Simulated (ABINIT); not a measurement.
# MgF2 (Sellaite): the empty states on the mesh step of ABINIT by different routes

Aim: time the empty states on the mesh step for MgF2 (Sellaite) over ranks and options.

Program: ABINIT 10.8.3. Level of theory: PBE and many-body steps on it, plane waves. Results are calculated unless marked as measured.

**1. The starting structure**

It takes space group P4_2/mnm (No. 136, tetragonal). The conventional cell has a = 4.625 Å, b = 4.625 Å, c = 3.052 Å, α = 90.00°, β = 90.00°, γ = 90.00°. Mg has 6 F at 1.98 to 2.00 Å nearest. Nearest to F lie 3 Mg at 1.98 to 2.00 Å. Farther neighbours and most contacts between anions are not listed.

As a file:

```cif
data_structure
_symmetry_space_group_name_H-M 'P 1'
_symmetry_Int_Tables_number 1
_cell_length_a 4.6250
_cell_length_b 4.6250
_cell_length_c 3.0520
_cell_angle_alpha 90.000
_cell_angle_beta 90.000
_cell_angle_gamma 90.000
_cell_volume 65.28
loop_
_atom_site_label
_atom_site_type_symbol
_atom_site_fract_x
_atom_site_fract_y
_atom_site_fract_z
_atom_site_occupancy
Mg1 Mg 0.00000 0.00000 0.00000 1
Mg2 Mg 0.50000 0.50000 0.50000 1
F3 F 0.30300 0.30300 0.00000 1
F4 F 0.19700 0.80300 0.50000 1
F5 F 0.69700 0.69700 0.00000 1
F6 F 0.80300 0.19700 0.50000 1
```

The cell and positions come from the Crystallography Open Database and are kept as given unless a step says otherwise.

**2. Base**

This step: ABINIT 10.8.3; DFT, PBE, plane waves, norm-conserving pseudopotentials.

The sums over transitions need many empty states on a uniform mesh; this step solves for them.

Contents of run.abi:

```
acell 3*1.0 Angstrom
rprim 
  4.625000000000 0.000000000000 0.000000000000
  0.000000000000 4.625000000000 0.000000000000
  0.000000000000 0.000000000000 3.052000000000
ntypat 2
znucl 12 9
natom 6
typat 1 1 2 2 2 2
xred 
  0.000000000000 0.000000000000 0.000000000000
  0.500000000000 0.500000000000 0.500000000000
  0.303000000000 0.303000000000 0.000000000000
  0.197000000000 0.803000000000 0.500000000000
  0.697000000000 0.697000000000 0.000000000000
  0.803000000000 0.197000000000 0.500000000000
pp_dirpath "pseudos"
pseudos "Mg.upf, F.upf"
ecut 38
ngkpt 4 4 4
nshiftk 1
shiftk 0 0 0
kptopt 1
chksymbreak 0
iscf -2
irdden 1
istwfk *1
nband 238
nbdbuf 20
tolwfr 1e-09
nstep 60
prtvol 0
indata_prefix "in"
outdata_prefix "out"
tmpdata_prefix "tmp"
```

Run with:

```sh
> OMP_NUM_THREADS=1 mpirun -n 56 abinit run.abi > log
```

Numbers of over 12 decimals in the logs are rounded to 6 here.

Output:

```text
.Version 10.8.3 of ABINIT. v10.8.2 released Aug 2026.

 Symmetries : space group P4_2/m n m (#136); Bravais tP (primitive tetrag.)
[... echo of the input left out ...]
== DATASET  1 ==================================================================
-   mpi_nproc: 56, omp_nthreads: 1 (-1 if OMP is not activated)
-    --> not optimal distribution: autoparal keyword recommended in input file <--

--- !DatasetInfo
iteration_state: {dtset: 1, }
dimensions: {natom: 6, nkpt: 18, mband: 238, nsppol: 1, nspinor: 1, nspden: 1, mpw: 4960, }
cutoff_energies: {ecut:  38.0, pawecutdg:  -1.0, }
electrons: {nelect:   4.80000000E+01, charge:   0.00000000E+00, occopt:   1.00000000E+00, tsmear:   1.00000000E-02, }

 Real(R)+Recip(G) space primitive vectors, cartesian coordinates (Bohr,Bohr^-1):
 R(1)=  8.7399833  0.0000000  0.0000000  G(1)=  0.1144167  0.0000000  0.0000000
 R(2)=  0.0000000  8.7399833  0.0000000  G(2)=  0.0000000  0.1144167  0.0000000
 R(3)=  0.0000000  0.0000000  5.7674441  G(3)=  0.0000000  0.0000000  0.1733870
 Unit cell volume ucvol=  4.4055954E+02 bohr^3
 Angles (23,13,12)=  9.00000000E+01  9.00000000E+01  9.00000000E+01 degrees

 getcut: wavevector=  0.0000  0.0000  0.0000  ngfft=  50  50  36
         ecut(hartree)=     38.000   => boxcut(ratio)=   2.06159

--- Pseudopotential description ------------------------------------------------
- Mg Generated using ONCVPSP code by D. R. Hamann
- 12.00000  10.00000  171031                  znucl, zion, pspdat
12 -101130 1 -1 1510                          pspcod,pspxc,lmax,lloc,mmax
     nproj     2     2     0
  pspatm : epsatm=    9.22893308
         --- l  ekb(1:nproj) -->
             0    2.250005   -0.808630
             1   -6.469357   -2.503313
 pspatm: atomic psp has been read  and splines computed

- F Generated using ONCVPSP code by D. R. Hamann
-  9.00000   7.00000  171031                  znucl, zion, pspdat
12 -101130 2 -1 832                           pspcod,pspxc,lmax,lloc,mmax
     nproj     2     2     1
  pspatm : epsatm=    4.87625608
         --- l  ekb(1:nproj) -->
             0    6.519403    1.070094
[...]
2   -2.441503
 pspatm: atomic psp has been read  and splines computed

--------------------------------------------------------------------------------

================================================================================
 prteigrs : about to open file out_EIG
 Non-SCF case, kpt    1 (  0.00000  0.00000  0.00000), residuals and eigenvalues=
  7.03E-11  7.38E-11  7.58E-11  5.42E-11  1.02E-10  8.63E-11  4.49E-11  5.05E-11
  1.26E-10  1.08E-10  1.99E-10  1.88E-10  8.52E-10  4.33E-10  4.28E-11  6.97E-10
  3.98E-11  4.51E-11  3.95E-11  6.13E-10  4.07E-11  4.45E-11  7.56E-10  3.27E-11
[...]
1.51E-04  3.76E-05  3.05E-05  1.90E-04  3.61E-03  3.12E-04
 -2.6028E+00 -2.6028E+00 -1.3826E+00 -1.3826E+00 -1.3815E+00 -1.3815E+00
 -1.3814E+00 -1.3813E+00 -7.5687E-01 -7.2649E-01 -7.2649E-01 -7.2411E-01
[...]
4.5274E+00  4.5331E+00  4.5332E+00  4.5645E+00  4.5843E+00  4.5906E+00
  4.6216E+00  4.6231E+00  4.6272E+00  4.6384E+00
 prteigrs : prtvol=0 or 1, do not print more k-points.

--- !ResultsGS
iteration_state: {dtset: 1, }
comment   : Summary of ground state results
lattice_vectors:
- [  8.7399833,   0.0000000,   0.0000000, ]
- [  0.0000000,   8.7399833,   0.0000000, ]
- [  0.0000000,   0.0000000,   5.7674441, ]
lattice_lengths: [   8.73998,    8.73998,    5.76744, ]
lattice_angles: [ 90.000,  90.000,  90.000, ] # degrees, (23, 13, 12)
lattice_volume:   4.4055954E+02
convergence: {deltae:  0.000E+00, res2:  0.000E+00, residm:  9.958E-10, diffor:  0.000E+00, }
etotal    :  -2.17847797E+02
entropy   :   0.00000000E+00
fermie    :   2.49386953E-03
cartesian_stress_tensor: null
pressure_GPa: null
xred      :
- [  0.0000E+00,   0.0000E+00,   0.0000E+00, Mg]
- [  5.0000E-01,   5.0000E-01,   5.0000E-01, Mg]
- [  3.0300E-01,   3.0300E-01,   0.0000E+00,  F]
- [  1.9700E-01,   8.0300E-01,   5.0000E-01,  F]
- [  6.9700E-01,   6.9700E-01,   0.0000E+00,  F]
- [  8.0300E-01,   1.9700E-01,   5.0000E-01,  F]
cartesian_forces: null
force_length_stats: {min: null, max: null, mean: null, }

 Integrated electronic density in atomic spheres:
 ------------------------------------------------
 Atom  Sphere_radius  Integrated_density
[...]
================================================================================

 ----iterations are completed or convergence reached----

 Mean square residual over all n,k,spin=   33.827E-11; max=  99.579E-11
 reduced coordinates (array xred) for    6 atoms
[...]
0.697000000000      0.697000000000      0.000000000000
       0.803000000000      0.197000000000      0.500000000000

 cartesian coordinates (angstrom) at end:
    1      0.000000     0.000000     0.000000
    2      2.312500     2.312500     1.526000
    3      1.401375     1.401375     0.000000
    4      0.911125     3.713875     1.526000
    5      3.223625     3.223625     0.000000
    6      3.713875     0.911125     1.526000
 length scales=  1.889726125908  1.889726125908  1.889726125908 bohr
              =  1.000000000000  1.000000000000  1.000000000000 angstroms
 prteigrs : about to open file out_EIG
 Eigenvalues (hartree) for nkpt=  18  k points:
 kpt#   1, nband=238, wtk=  0.01563, kpt=  0.0000  0.0000  0.0000 (reduced coord)
[...]
4.28623    4.28623    4.29939    4.38355    4.38355    4.39330    4.40432    4.44569
   4.50111    4.52050    4.52621    4.52622    4.52740    4.53314    4.53316    4.56446
   4.58431    4.59062    4.62157    4.62309    4.62721    4.63844
 prteigrs : prtvol=0 or 1, do not print more k-points.

== END DATASET(S) ==============================================================
================================================================================

 -outvars: echo values of variables after computation  --------
            nband         238
             nkpt          18
          spgroup         136
 [... the other variables as echoed above ...]

 Calculation completed.
```

The job ended after 82 s (56 MPI ranks of Arm Neoverse N1, host not shared; peak memory 3.9 GiB; 77 min of CPU time).

Numbers from this step:

```
gap                                                           : 7.152 eV
k of the valence top                                          : 0, 0, 0
k of the conduction bottom                                    : 0, 0, 0
least direct gap                                              : 7.152 eV
k points computed                                             : 18
lowest point of the top converged band, above the valence top : 113.2805 eV
```

On this mesh the gap is 7.152 eV.

The density comes from a self-consistent run that is not shown.

**3. Ranks (8 × 1)**

run.abi is that of step 2.

Run with:

```sh
> OMP_NUM_THREADS=1 mpirun -n 8 abinit run.abi > log
```

Output:

```text
.Version 10.8.3 of ABINIT. v10.8.2 released Aug 2026.

 Symmetries : space group P4_2/m n m (#136); Bravais tP (primitive tetrag.)
[... echo of the input left out ...]
== DATASET  1 ==================================================================
-   mpi_nproc: 8, omp_nthreads: 1 (-1 if OMP is not activated)

--- !DatasetInfo
iteration_state: {dtset: 1, }
dimensions: {natom: 6, nkpt: 18, mband: 238, nsppol: 1, nspinor: 1, nspden: 1, mpw: 4960, }
cutoff_energies: {ecut:  38.0, pawecutdg:  -1.0, }
[...]
4.28623    4.28623    4.29939    4.38355    4.38355    4.39330    4.40432    4.44569
   4.50111    4.52050    4.52621    4.52622    4.52740    4.53314    4.53316    4.56446
   4.58431    4.59062    4.62157    4.62309    4.62721    4.63844
 prteigrs : prtvol=0 or 1, do not print more k-points.

== END DATASET(S) ==============================================================
================================================================================

 -outvars: echo values of variables after computation  --------
            nband         238
             nkpt          18
          spgroup         136
 [... the other variables as echoed above ...]

 Calculation completed.
```

Elapsed: 3.5 min, on 8 MPI ranks; peak memory 0.92 GiB; 28 min of CPU time.

Numbers from this step:

```yaml
gap: 7.152 eV
k_of_the_valence_top: 0, 0, 0
k_of_the_conduction_bottom: 0, 0, 0
least_direct_gap: 7.152 eV
k_points_computed: 18
lowest_point_of_the_top_converged_band_above_the_valence_top: 113.2805 eV
```

On this mesh the gap is 7.152 eV.

**4. Ranks (16 × 1)**

run.abi is that of step 3.

Run with:

```sh
> OMP_NUM_THREADS=1 mpirun -n 16 abinit run.abi > log
```

Output:

```text
.Version 10.8.3 of ABINIT. v10.8.2 released Aug 2026.

 Symmetries : space group P4_2/m n m (#136); Bravais tP (primitive tetrag.)
[... echo of the input left out ...]
== DATASET  1 ==================================================================
-   mpi_nproc: 16, omp_nthreads: 1 (-1 if OMP is not activated)
-    --> not optimal distribution: autoparal keyword recommended in input file <--

--- !DatasetInfo
iteration_state: {dtset: 1, }
dimensions: {natom: 6, nkpt: 18, mband: 238, nsppol: 1, nspinor: 1, nspden: 1, mpw: 4960, }
[...]
4.28623    4.28623    4.29939    4.38355    4.38355    4.39330    4.40432    4.44569
   4.50111    4.52050    4.52621    4.52622    4.52740    4.53314    4.53316    4.56446
   4.58431    4.59062    4.62157    4.62309    4.62721    4.63844
 prteigrs : prtvol=0 or 1, do not print more k-points.

== END DATASET(S) ==============================================================
================================================================================

 -outvars: echo values of variables after computation  --------
            nband         238
             nkpt          18
          spgroup         136
 [... the other variables as echoed above ...]

 Calculation completed.
```

Run time: 2.4 min. Hardware: 16 MPI ranks; peak memory 1.4 GiB.

Numbers from this step:

| Quantity | Value |
| --- | --- |
| gap | 7.152 eV |
| k of the valence top | 0, 0, 0 |
| k of the conduction bottom | 0, 0, 0 |
| least direct gap | 7.152 eV |
| k points computed | 18 |
| lowest point of the top converged band, above the valence top | 113.2805 eV |

On this mesh the gap is 7.152 eV.

**5. LOBPCG**

Changes to run.abi since step 4:

```diff
@@ -32,2 +32,7 @@
 prtvol 0
+wfoptalg 114
+paral_kgb 1
+np_spkpt 2
+npband 1
+npfft 1
 indata_prefix "in"
```

Run with:

```sh
> OMP_NUM_THREADS=1 mpirun -n 2 abinit run.abi > log
```

Output:

```text
.Version 10.8.3 of ABINIT. v10.8.2 released Aug 2026.

 Symmetries : space group P4_2/m n m (#136); Bravais tP (primitive tetrag.)
[... echo of the input left out ...]
== DATASET  1 ==================================================================
-   mpi_nproc: 2, omp_nthreads: 1 (-1 if OMP is not activated)

--- !DatasetInfo
iteration_state: {dtset: 1, }
dimensions: {natom: 6, nkpt: 18, mband: 238, nsppol: 1, nspinor: 1, nspden: 1, mpw: 4960, }
cutoff_energies: {ecut:  38.0, pawecutdg:  -1.0, }
[...]
4.28623    4.28623    4.29939    4.38355    4.38355    4.39330    4.40432    4.44569
   4.50111    4.52050    4.52621    4.52621    4.52738    4.53313    4.53313    4.56446
   4.58410    4.59058    4.62146    4.62155    4.62449    4.62633
 prteigrs : prtvol=0 or 1, do not print more k-points.

== END DATASET(S) ==============================================================
================================================================================

 -outvars: echo values of variables after computation  --------
            nband         238
             nkpt          18
          spgroup         136
 [... the other variables as echoed above ...]

 Calculation completed.
```

Elapsed: 16 min, on 2 MPI ranks; peak memory 0.9 GiB; 31 min of CPU time.

This step gave:

```
gap                                                           : 7.152 eV
k of the valence top                                          : 0, 0, 0
k of the conduction bottom                                    : 0, 0, 0
least direct gap                                              : 7.152 eV
k points computed                                             : 18
lowest point of the top converged band, above the valence top : 113.2805 eV
```

On this mesh the gap is 7.152 eV.

**6. Chebyshev filtering**

Changes to run.abi since step 5:

```diff
@@ -32,3 +32,3 @@
 prtvol 0
-wfoptalg 114
+wfoptalg 111
 paral_kgb 1
```

Output:

```text
.Version 10.8.3 of ABINIT. v10.8.2 released Aug 2026.

 Symmetries : space group P4_2/m n m (#136); Bravais tP (primitive tetrag.)
[... echo of the input left out ...]
== DATASET  1 ==================================================================
-   mpi_nproc: 2, omp_nthreads: 1 (-1 if OMP is not activated)

--- !DatasetInfo
iteration_state: {dtset: 1, }
dimensions: {natom: 6, nkpt: 18, mband: 238, nsppol: 1, nspinor: 1, nspden: 1, mpw: 4960, }
cutoff_energies: {ecut:  38.0, pawecutdg:  -1.0, }
[...]
4.28623    4.28623    4.29939    4.38355    4.38355    4.39330    4.40432    4.44569
   4.50111    4.52056    4.52623    4.52625    4.52748    4.53316    4.53347    4.56532
   4.58466    4.59394    4.62258    4.62559    4.62966    4.64463
 prteigrs : prtvol=0 or 1, do not print more k-points.

== END DATASET(S) ==============================================================
================================================================================

 -outvars: echo values of variables after computation  --------
            nband         238
             nkpt          18
          spgroup         136
 [... the other variables as echoed above ...]

 Calculation completed.
```

Elapsed: 16 min, on 2 MPI ranks; peak memory 0.75 GiB; 33 min of CPU time.

This step gave:

```yaml
gap: 7.152 eV
k_of_the_valence_top: 0, 0, 0
k_of_the_conduction_bottom: 0, 0, 0
least_direct_gap: 7.152 eV
k_points_computed: 18
lowest_point_of_the_top_converged_band_above_the_valence_top: 113.2805 eV
```

On this mesh the gap is 7.152 eV.

**7. Line minimisations**

Changes to run.abi since step 6:

```diff
@@ -32,7 +32,3 @@
 prtvol 0
-wfoptalg 111
-paral_kgb 1
-np_spkpt 2
-npband 1
-npfft 1
+nline 8
 indata_prefix "in"
```

Run with:

```sh
> OMP_NUM_THREADS=1 mpirun -n 56 abinit run.abi > log
```

Output:

```text
.Version 10.8.3 of ABINIT. v10.8.2 released Aug 2026.

 Symmetries : space group P4_2/m n m (#136); Bravais tP (primitive tetrag.)
[... echo of the input left out ...]
== DATASET  1 ==================================================================
-   mpi_nproc: 56, omp_nthreads: 1 (-1 if OMP is not activated)
-    --> not optimal distribution: autoparal keyword recommended in input file <--

--- !DatasetInfo
iteration_state: {dtset: 1, }
dimensions: {natom: 6, nkpt: 18, mband: 238, nsppol: 1, nspinor: 1, nspden: 1, mpw: 4960, }
[...]
4.28623    4.28623    4.29939    4.38355    4.38355    4.39330    4.40432    4.44569
   4.50111    4.52050    4.52621    4.52621    4.52738    4.53313    4.53313    4.56445
   4.58409    4.59058    4.62148    4.62197    4.62280    4.62891
 prteigrs : prtvol=0 or 1, do not print more k-points.

== END DATASET(S) ==============================================================
================================================================================

 -outvars: echo values of variables after computation  --------
            nband         238
             nkpt          18
          spgroup         136
 [... the other variables as echoed above ...]

 Calculation completed.
```

Elapsed: 86 s, on 56 MPI ranks; peak memory 3.9 GiB.

This step gave:

* gap: 7.152 eV
* k of the valence top: 0, 0, 0
* k of the conduction bottom: 0, 0, 0
* least direct gap: 7.152 eV
* k points computed: 18
* lowest point of the top converged band, above the valence top: 113.2805 eV

On this mesh the gap is 7.152 eV.

[end of part 1 of 2]

[Paths, hosts, dates, memory and timing lines, banners, echoed tables and standing remarks are left out of the program output.]

[Logs are printed without paths, hosts, clocks, repeated set-up lines and the standing remarks that a program may print on its own settings, such as how far it seeks lower states.]

[Runs of the session that timed out or met a known fault of the program may be left out.]

[Hosts, paths, dates, database ids (printed as entryN), source tags and the programs' standing remarks are cut or masked in the printed files.]

[G0W0 gaps are taken among the corrected bands and points alone; a level outside them can change the order at an edge.]

[Where the unnamed code stands beside ABINIT at settings called matched, ABINIT's density can come from a denser mesh and the files from another edition; pairs whose starting gaps differed by over 0.03 eV were left out, so agreement reads better than it is.]
